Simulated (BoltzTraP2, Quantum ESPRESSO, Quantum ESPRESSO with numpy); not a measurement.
# Carriers in NiO2, part 6 of 7

Aim: where do the bands of NiO2 have their extrema, how heavy are electrons and holes, and what Seebeck coefficient follows?

Quantum ESPRESSO 7.5; DFT PBEsol, scalar-relativistic, plane waves, PseudoDojo norm-conserving pseudopotentials.

So far. Step 6 (Bands along a path): The path shows an indirect gap of 1.03 eV (valence top between A and L, conduction bottom between A and L). The least direct gap is 1.36 eV. Step 9 (Effective masses): The refined gap is 0.889 eV, 43 meV under the value on the ground-state mesh, which misses an extremum.

### 10. Transport from the interpolated bands

The bands are interpolated by star functions and summed on a fine mesh. With rigid bands and one relaxation time τ, the Seebeck coefficient is free of τ and the conductivities scale with it.

This step: DFT PBEsol, scalar-relativistic, plane waves, PseudoDojo norm-conserving pseudopotentials (Quantum ESPRESSO with numpy post-processing).

This step gave:

```yaml
hole_density_of_states_mass_at_300_k: 11.5 m_e, all valleys
electron_density_of_states_mass_at_300_k: 3.9 m_e, all valleys; rough where light
gap_used: 0.8886 eV
```

Rigid bands, constant relaxation time; rows that the mesh does not resolve are left out; y agrees with x. Transport, by row, the first 40 of 48 rows:

```
T (K)  doping (cm^-3, + holes)  mu - E_VBM (eV)  S x (uV/K)  S z (uV/K)  sigma/tau x (1/(Ω m s))  sigma/tau z (1/(Ω m s))  kappa_e/tau x (W/(m K s))  kappa_e/tau z (W/(m K s))  S² sigma/tau x (W/(m K² s))  S² sigma/tau z (W/(m K² s))  R_H, B along z (cm³/C)  Lorenz number (1e-8 V²/K²)  conductivity mass (m_e)  minority/majority carriers  mean S with tau ~ 1/DOS (uV/K)
  300                 -1.00e21           0.9692      -111.9      -106.7                  2.76e19                  1.32e19                    1.75e14                    8.06e13                      3.46e11                      1.50e11                -0.00495                        2.09                     1.24                    5.10e-17                           -64.2
  300                 -3.00e20           0.9126      -191.1      -186.5                  8.83e18                  4.31e18                    5.16e13                    2.43e13                      3.22e11                      1.50e11                 -0.0166                        1.94                     1.15                    1.50e-15                            -139
  300                 -1.00e20           0.8759      -277.2        -273                  3.00e18                  1.48e18                    1.69e13                    8.00e12                      2.31e11                      1.10e11                   -0.05                        1.87                     1.13                    1.90e-14                          -222.5
  300                 -3.00e19           0.8417      -377.8      -373.8                  9.07e17                  4.48e17                    5.05e12                    2.38e12                      1.29e11                      6.25e10                  -0.167                        1.84                     1.12                    2.40e-13                          -321.8
  300                 -1.00e19           0.8124      -471.6      -467.6                  3.03e17                  1.50e17                    1.68e12                    7.93e11                      6.74e10                      3.27e10                    -0.5                        1.83                     1.12                    2.20e-12                          -415.1
  300                 -3.00e18            0.781        -575        -571                  9.09e16                  4.49e16                    5.03e11                    2.38e11                      3.01e10                      1.46e10                   -1.67                        1.83                     1.12                    2.50e-11                          -518.4
  300                 -1.00e18           0.7525      -669.6      -665.6                  3.03e16                  1.50e16                    1.68e11                    7.92e10                      1.36e10                       6.63e9                      -5                        1.83                     1.12                    2.20e-10                          -612.9
  300                 -1.00e17            0.693        -868        -864                  3.03e15                  1.50e15                    1.68e10                     7.92e9                       2.28e9                       1.12e9                     -50                        1.83                     1.12                     2.20e-8                          -811.3
  300                  1.00e17           0.2376       958.5       961.6                  7.77e14                  6.13e14                     3.49e9                     2.62e9                       7.14e8                       5.67e8                    24.4                        1.48                      3.9                     2.20e-8                           958.3
  300                  1.00e18            0.178       760.1       763.2                  7.77e15                  6.13e15                    3.49e10                    2.62e10                       4.49e9                       3.57e9                    2.44                        1.48                      3.9                    2.20e-10                           759.9
  300                  3.00e18           0.1496       665.4       668.5                  2.33e16                  1.84e16                    1.05e11                    7.87e10                      1.03e10                       8.22e9                   0.815                        1.48                      3.9                    2.50e-11                           665.2
  300                  1.00e19           0.1184       561.7       564.8                  7.77e16                  6.13e16                    3.50e11                    2.63e11                      2.45e10                      1.96e10                   0.245                        1.48                      3.9                    2.20e-12                           561.5
  300                  3.00e19           0.0897         467       470.1                  2.33e17                  1.84e17                    1.05e12                    7.89e11                      5.08e10                      4.06e10                   0.082                        1.48                      3.9                    2.40e-13                           466.9
  300                  1.00e20           0.0576       363.4       366.3                  7.75e17                  6.13e17                    3.54e12                    2.65e12                      1.02e11                      8.22e10                  0.0251                         1.5                     3.91                    2.10e-14                           363.4
  300                  3.00e20           0.0265         269       271.5                  2.32e18                  1.84e18                    1.09e13                    8.16e12                      1.68e11                      1.36e11                 0.00879                        1.54                     3.92                    2.10e-15                           269.4
  300                  1.00e21          -0.0151       167.5       168.3                  7.60e18                  6.12e18                    3.95e13                    2.93e13                      2.13e11                      1.73e11                 0.00314                        1.69                     3.96                    1.30e-16                           168.8
  600                 -1.00e21           0.9354      -188.9      -177.8                  2.43e19                  1.11e19                    2.69e14                    1.09e14                      8.68e11                      3.51e11                -0.00484                         1.8                     1.41                     2.70e-8                          -122.4
  600                 -3.00e20           0.8575      -282.1      -271.9                  7.68e18                  3.57e18                    8.24e13                    3.40e13                      6.11e11                      2.64e11                 -0.0164                        1.75                     1.34                     4.10e-7                          -215.2
  600                 -1.00e20           0.7959      -373.4      -363.6                  2.60e18                  1.22e18                    2.76e13                    1.14e13                      3.62e11                      1.61e11                 -0.0494                        1.73                     1.32                     4.00e-6                          -306.3
  600                 -3.00e19           0.7319        -476      -466.2                  7.84e17                  3.67e17                    8.30e12                    3.46e12                      1.77e11                      7.98e10                  -0.165                        1.73                     1.31                     4.60e-5                          -408.7
  600                 -1.00e19           0.6746      -570.1      -560.2                  2.62e17                  1.23e17                    2.83e12                    1.20e12                      8.50e10                      3.85e10                  -0.495                        1.77                     1.31                     4.20e-4                          -502.9
  600                 -3.00e18           0.6124        -671      -659.7                  7.90e16                  3.71e16                    1.06e12                    5.14e11                      3.56e10                      1.61e10                   -1.64                        2.25                     1.31                      0.0046                          -604.9
  600                 -1.00e18           0.5573        -744      -721.7                  2.75e16                  1.30e16                    9.36e11                    5.99e11                      1.52e10                       6.78e9                   -4.64                        6.05                        -                       0.039                          -686.4
  600                 -1.00e17           0.4859      -597.2      -453.5                  8.08e15                  4.16e15                    2.29e12                    1.53e12                       2.88e9                       8.55e8                     -13                        50.1                        -                        0.62                          -651.6
  600                  1.00e17           0.4609        -323        -110                  6.23e15                  3.52e15                    2.92e12                    1.80e12                       6.50e8                     42600000                   -12.5                        79.6                        -                        0.62                          -481.3
  600                  1.00e18           0.3895       605.4         671                  9.06e15                  6.62e15                    2.05e12                    9.87e11                       3.32e9                       2.98e9                    1.31                        34.3                        -                       0.039                           471.5
  600                  3.00e18           0.3345       703.3       700.3                  2.36e16                  1.79e16                    9.87e11                    4.73e11                      1.16e10                       8.78e9                    1.19                        6.28                     3.92                      0.0046                           673.5
  600                  1.00e19           0.2723       626.3         613                  7.71e16                  5.89e16                    9.91e11                    5.18e11                      3.02e10                      2.21e10                   0.394                        1.96                     3.97                     4.20e-4                           614.7
  600                  3.00e19           0.2153       534.1       519.7                  2.31e17                  1.76e17                    2.36e12                    1.27e12                      6.58e10                      4.77e10                   0.133                        1.56                     3.97                     4.60e-5                           524.1
  600                  1.00e20           0.1521       430.7         416                  7.69e17                  5.88e17                    7.66e12                    4.14e12                      1.43e11                      1.02e11                  0.0401                        1.53                     3.98                     4.10e-6                           420.8
  600                  3.00e20           0.0926       336.4         321                  2.31e18                  1.76e18                    2.32e13                    1.25e13                      2.61e11                      1.81e11                  0.0136                        1.54                     3.98                     4.30e-7                           326.1
  600                  1.00e21           0.0204       234.1         216                  7.69e18                  5.81e18                    8.09e13                    4.28e13                      4.21e11                      2.71e11                 0.00437                        1.61                     3.99                     3.20e-8                             222
  900                 -1.00e21           0.8797      -241.1      -222.8                  2.05e19                  8.84e18                    2.95e14                    1.00e14                      1.19e12                      4.39e11                -0.00473                        1.54                      1.7                     3.50e-5                            -168
  900                 -3.00e20           0.7761        -339      -321.7                  6.41e18                  2.81e18                    9.27e13                    3.26e13                      7.37e11                      2.91e11                 -0.0161                        1.55                     1.62                     4.50e-4                          -266.1
  900                 -1.00e20            0.688      -429.8      -411.9                  2.17e18                  9.58e17                    3.62e13                    1.42e13                      4.02e11                      1.63e11                 -0.0482                        1.81                      1.6                      0.0041                          -357.5
  900                 -3.00e19           0.5967      -510.6      -483.7                  6.91e17                  3.08e17                    2.74e13                    1.45e13                      1.80e11                      7.20e10                   -0.15                        4.56                        -                       0.043                          -444.6
  900                 -1.00e19           0.5294      -495.5      -431.3                  3.12e17                  1.44e17                    4.37e13                    2.54e13                      7.67e10                      2.68e10                  -0.303                        16.3                        -                        0.24                          -457.7
  900                 -3.00e18           0.4922      -392.5      -285.4                  2.19e17                  1.06e17                    5.93e13                    3.35e13                      3.37e10                       8.66e9                  -0.365                        31.1                        -                        0.63                          -395.4
  900                 -1.00e18           0.4805      -336.6      -215.9                  2.00e17                  9.98e16                    6.43e13                    3.55e13                      2.27e10                       4.65e9                  -0.363                        36.4                        -                        0.86                          -356.8
  900                 -1.00e17           0.4751      -307.2        -181                  1.93e17                  9.76e16                    6.64e13                    3.63e13                      1.83e10                       3.20e9                  -0.358                        38.8                        -                        0.98                          -335.6
```

Mean of the diagonal. Table of Seebeck coefficient by p-type doping:

```
p-type doping (cm^-3)  300 K (μV/K)  600 K (μV/K)  900 K (μV/K)
               1.0e17           960          -252          -258
               1.0e18           761           627          -224
               3.0e18           666           702          -143
               1.0e19           563           622           131
               3.0e19           468           529           432
               1.0e20           364           426           449
               3.0e20           270           331           367
               1.0e21           168           228           265
```

The density of states has structure finer than the step of the table below, so its rows give means over 0.1 eV, whole bins alone (the curve runs from -1.5 to 2.38 eV). Peaks (eV: height): -1.16: 5.35, -0.64: 4.87, 1.54: 9.06, 1.96: 5.18.

The density of states by energy, zero at the valence-band maximum; means over each step:

```
energy (eV)  density of states (states/eV/cell)
       -1.4                                4.47
       -1.3                                3.65
       -1.2                                4.25
       -1.1                                4.63
       -1.0                                4.43
       -0.9                                4.18
       -0.8                                4.01
       -0.7                                4.48
       -0.6                                4.40
       -0.5                                3.18
       -0.4                                2.41
       -0.3                                1.84
       -0.2                                1.20
       -0.1                                1.17
        0.0                               0.604
        0.1                                   0
        0.2                                   0
        0.3                                   0
        0.4                                   0
        0.5                                   0
        0.6                                   0
        0.7                                   0
        0.8                                   0
        0.9                               0.176
        1.0                               0.698
        1.1                                1.43
        1.2                                2.30
        1.3                                4.14
        1.4                                4.93
        1.5                                7.04
        1.6                                3.22
        1.7                                2.48
        1.8                                2.67
        1.9                                3.52
        2.0                                4.45
        2.1                                2.25
        2.2                               0.697
        2.3                                   0
```

The hot, lightly doped rows show conduction by both carriers. Its onset is set by the gap, which a semilocal level does not get right.

Settings: bands on 18×18×8 points, 1513 star functions (5 a point), sums on 90×90×48; no shift of the gap.

The thermal density-of-states mass of electrons, 3.9 mₑ, agrees with 3.7 mₑ from the curvature and the valley count.

Wall times in the study that this comes from, which may hold more runs than are used here (Quantum ESPRESSO's pw.x, PBEsol, NiO2, 3 atoms, cutoff 98 Ry), all on 4 MPI ranks of Arm Neoverse V2, shared host:

| run | k-mesh | dense mesh | runs | wall time |
| --- | --- | --- | --- | --- |
| SCF | 9×9×4 | – | 1 | 8.7 s |
| cell relaxation | 12×12×6 | – | 1 | 4.7 min |
| SCF | 12×12×6 | – | 1 | 24 s |
| states at fixed density | 18×18×8 | 18×18×8 | 1 | 31 s |
| bands at fixed density | – | – | 4 | 7.7 to 19 s each |

Each time is that of one step. Some steps read the files of earlier runs, which need not all be listed here.

(Part 6 of 7 ends here.)

[Launcher and loader lines and one remark on files are left out of these logs.]

[Logs are printed without paths, hosts, clocks, repeated set-up lines and the standing remarks that a program may print on its own settings, such as how far it seeks lower states.]

[Hosts, paths, dates, database ids (printed as entryN), source tags and the programs' standing remarks are cut or masked in the printed files.]
